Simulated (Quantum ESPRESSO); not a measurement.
# Collinear magnetic orders of Li2CuO2 with Quantum ESPRESSO, part 2 of 2

A self-consistent run ends on one state, which hangs on the start. Several orders of Li2CuO2 are started in Quantum ESPRESSO and their energies compared.

Quantum ESPRESSO 7.5; PBEsol; plane waves with GBRV 1.5 PBEsol potentials, no spin-orbit coupling.

So far, absolute magnetization (μB): step 2 (start 1: ferro +) 1.04.

**4. Run 3, typed as antiferro q=(0,1/2,0) +−**

The cell is doubled to 10 atoms to hold this order.

pw.in

```
&CONTROL
  calculation = 'scf'
  prefix = 'pwscf'
  outdir = './tmp'
  pseudo_dir = './pseudo'
  disk_io = 'nowf'
/
&SYSTEM
  ibrav = 0
  celldm(1) = 8
  nat = 10
  ntyp = 4
  ecutwfc = 40
  ecutrho = 280
  nbnd = 50
  occupations = 'smearing'
  smearing = 'fd'
  degauss = 0.00367493
  nspin = 2
  starting_magnetization(1) = 0
  starting_magnetization(2) = 0.0526
  starting_magnetization(3) = -0.0526
  starting_magnetization(4) = 0
/
&ELECTRONS
  conv_thr = 2d-08
  electron_maxstep = 150
  mixing_beta = 0.3
/
ATOMIC_SPECIES
Li      6.9400 li_pbesol_v1.4.uspp.F.UPF
Cu1    63.5460 cu_pbesol_v1.2.uspp.F.UPF
Cu2    63.5460 cu_pbesol_v1.2.uspp.F.UPF
O      15.9990 o_pbesol_v1.2.uspp.F.UPF
CELL_PARAMETERS alat
  -0.3378145285111    0.4316217144163    1.1075448600666
   0.6756290570221   -0.8632434288326    2.2150897201332
   0.3378145285111    0.4316217144163   -1.1075448600666
ATOMIC_POSITIONS crystal
Li      0.7869000000    0.1434500000    0.5000000000
Li      0.7869000000    0.6434500000    0.5000000000
Li      0.2131000000    0.3565500000    0.5000000000
Li      0.2131000000    0.8565500000    0.5000000000
Cu1     0.5000000000    0.0000000000    0.5000000000
Cu2     0.5000000000    0.5000000000    0.5000000000
O       0.3577000000    0.1788500000    0.0000000000
O       0.3577000000    0.6788500000    0.0000000000
O       0.6423000000    0.3211500000    0.0000000000
O       0.6423000000    0.8211500000    0.0000000000
K_POINTS automatic
8 4 8 0 0 0
```

The run is started by

```sh
$ OMP_NUM_THREADS=1 mpirun -n 4 pw.x -nk 4 -in pw.in > pw.out
```

Output:

```text
     [... lines left out ...]
Program PWSCF v.7.5 starts
     [... lines left out ...]
     number of atoms/cell      =           10
     [... lines left out ...]
     number of electrons       =        74.00
     number of Kohn-Sham states=           50
     kinetic-energy cutoff     =      40.0000  Ry
     charge density cutoff     =     280.0000  Ry
     scf convergence threshold =      2.0E-08
     [... lines left out ...]
      4 Sym. Ops., with inversion, found
     [... lines left out ...]
     number of k points=    78  Fermi-Dirac smearing, width (Ry)=  0.0037
     [... lines left out ...]
     iteration # 27     ecut=    40.00 Ry     beta= 0.30
     [... lines left out ...]
     Magnetic moment per site  (integrated on atomic sphere of radius R)
     atom   1 (R=0.189)  charge=  2.1723  magn= -0.0058
     atom   2 (R=0.189)  charge=  2.1723  magn=  0.0058
     atom   3 (R=0.189)  charge=  2.1723  magn=  0.0058
     atom   4 (R=0.189)  charge=  2.1723  magn= -0.0058
     atom   5 (R=0.191)  charge= 16.4270  magn=  0.5567
     atom   6 (R=0.191)  charge= 16.4270  magn= -0.5567
     atom   7 (R=0.189)  charge=  5.3372  magn= -0.0038
     atom   8 (R=0.189)  charge=  5.3372  magn=  0.0038
     atom   9 (R=0.189)  charge=  5.3372  magn=  0.0038
     atom  10 (R=0.189)  charge=  5.3372  magn= -0.0038
     [... lines left out ...]
     the Fermi energy is     6.8427 ev
!    total energy              =    -993.84916025 Ry
     estimated scf accuracy    <          1.2E-09 Ry
     smearing contrib. (-TS)   =      -0.00033964 Ry
     [... lines left out ...]
     total magnetization       =     0.00 Bohr mag/cell
     absolute magnetization    =     1.74 Bohr mag/cell
     convergence has been achieved in  27 iterations
```

Wall time 5.2 min (4 MPI ranks of Intel Xeon Platinum 8488C (Sapphire Rapids), shared host); peak memory 1 GiB; 21 min of CPU time.

Spin moment in the atom's sphere by atom:

```
atom  spin moment in the atom's sphere (μB)
 Li1                                 -0.006
 Li2                                  0.006
 Li3                                  0.006
 Li4                                 -0.006
 Cu5                                  0.557
 Cu6                                 -0.557
  O7                                 -0.004
  O8                                  0.004
  O9                                  0.004
 O10                                 -0.004
```

Read from the output:

```yaml
smearing_term_ts: 0.004621 eV
magnetization: 0 μB
absolute_magnetization: 1.738 μB
final_state: antiferromagnetic
```

**5. Start 4: no spin polarisation**

pw.in

```
&CONTROL
  calculation = 'scf'
  prefix = 'pwscf'
  outdir = './tmp'
  pseudo_dir = './pseudo'
  disk_io = 'nowf'
/
&SYSTEM
  ibrav = 0
  celldm(1) = 8
  nat = 5
  ntyp = 3
  ecutwfc = 40
  ecutrho = 280
  nbnd = 27
  occupations = 'smearing'
  smearing = 'fd'
  degauss = 0.00367493
/
&ELECTRONS
  conv_thr = 1d-08
  electron_maxstep = 150
  mixing_beta = 0.3
/
ATOMIC_SPECIES
Li      6.9400 li_pbesol_v1.4.uspp.F.UPF
Cu     63.5460 cu_pbesol_v1.2.uspp.F.UPF
O      15.9990 o_pbesol_v1.2.uspp.F.UPF
CELL_PARAMETERS alat
  -0.3378145285111    0.4316217144163    1.1075448600666
   0.3378145285111   -0.4316217144163    1.1075448600666
   0.3378145285111    0.4316217144163   -1.1075448600666
ATOMIC_POSITIONS crystal
Li      0.7869000000    0.2869000000    0.5000000000
Li      0.2131000000    0.7131000000    0.5000000000
Cu      0.5000000000    0.0000000000    0.5000000000
O       0.3577000000    0.3577000000    0.0000000000
O       0.6423000000    0.6423000000    0.0000000000
K_POINTS automatic
8 8 8 0 0 0
```

Output:

```text
     [... lines left out ...]
Program PWSCF v.7.5 starts
     [... lines left out ...]
     number of atoms/cell      =            5
     [... lines left out ...]
     number of electrons       =        37.00
     number of Kohn-Sham states=           27
     kinetic-energy cutoff     =      40.0000  Ry
     charge density cutoff     =     280.0000  Ry
     scf convergence threshold =      1.0E-08
     [... lines left out ...]
      8 Sym. Ops., with inversion, found
     [... lines left out ...]
     number of k points=    95  Fermi-Dirac smearing, width (Ry)=  0.0037
     [... lines left out ...]
     iteration # 17     ecut=    40.00 Ry     beta= 0.30
     [... lines left out ...]
     the Fermi energy is     6.9575 ev
!    total energy              =    -496.91929132 Ry
     estimated scf accuracy    <          2.7E-09 Ry
     smearing contrib. (-TS)   =      -0.00244835 Ry
     [... lines left out ...]
     convergence has been achieved in  17 iterations
```

Wall time 32 s (4 MPI ranks); peak memory 0.42 GiB.

Numbers from this step:

* smearing term TS: 0.03331 eV
* final state: non-magnetic (no spin polarisation)

**6. Ranking**

An order is kept where moments of 0.15 μB or more survive with the typed signs; meshes match where a doubled cell samples the same k points as the first cell.

Orders:

| start | final state | typed order kept | energy over the lowest (meV a seeded atom) | largest site moment (μB) | net moment (μB a cell of the first run) | mesh matched | CPU time (s) |
| --- | --- | --- | --- | --- | --- | --- | --- |
| ferro + | ferromagnetic | yes | 7.678 | 0.5474 | 0.9322 | yes | 288.2 |
| antiferro q=(1/2,1/2,1/2) +- | antiferromagnetic | yes | 0 | 0.559 | 0 | yes | 923.8 |
| antiferro q=(0,1/2,0) +- | antiferromagnetic | yes | 12.28 | 0.5567 | 0 | yes | 1252 |
| no spin polarisation | non-magnetic | - | 84.24 | 0 | 0 | yes | 126.9 |

**7. A Heisenberg model**

E = −Σ J e·e over ordered pairs of unit vectors, so each pair counts twice. As many shells are taken as there are differences of energy, so the couplings are solved for and no residual tests the model; further shells are folded in, and shells whose pairs keep their relative signs in all orders cancel and are not probed. Couplings from the energies:

```csv
pair,distance (Å),neighbours an atom,J (meV)
Cu-Cu,2.86,2,2.11
Cu-Cu,5.231,8,-0.4798
```

**8. Summary of results**

```json
{"lowest state found": "antiferromagnetic (from antiferro q=(1/2,1/2,1/2) +-)", "largest site moment": "0.559 μB", "next state with moments": "ferromagnetic, 7.68 meV a seeded atom higher", "state without moments": "84.2 meV a seeded atom higher", "J of the weightiest shell (Cu-Cu, 2.86 Å; E = −Σ J e·e, ordered pairs)": "2.11 meV"}
```

In words: Forming the moments gains more than four times the spread of the orders, as local moments do. The smearing terms TS of the orders run from 2.1 to 5.3 meV a seeded atom, so the differences would change at a smaller width: an order with a larger TS is lowered more by the smearing. The largest moment changes by 2.1 % between the kept orders, as for well localised moments. This is the lowest of 4 collinear or spinless starts, no proof of the ground state. A computed site moment is spin alone and hangs on the region that is counted: the program's spheres do not touch and miss the tail of the moment. Measured moments hold any orbital part as well, and belong to the order of the sample, which need not be the order of this run. No Hubbard term acts here. In such compounds local and semilocal functionals without one often delocalise the d electrons, and can shrink or lose moments and miss the size, sign and order of the couplings.

Comparison with the measured values:

| quantity | measured | in the sphere |
| --- | --- | --- |
| moment (Cu) (μB) | 0.963 | 0.56 (-42.0 %) |

Measured values from arxiv:cond-mat/0308209 (2003).

How well it matches: The moment is off by -42.0 %. No cell relaxation is part of this session.

[Logs and program files are shortened in this print: banners, set-up blocks, solver, clock and traceback lines can be left out without a mark of their own.]

[Logs are printed without paths, hosts, clocks, repeated set-up lines and the standing remarks that a program may print on its own settings, such as how far it seeks lower states.]

[Hosts, paths, dates, database ids (printed as entryN), source tags and the programs' standing remarks are cut or masked in the printed files.]

[Where a cell is said to come from a database of computed structures, the database is the Materials Project.]
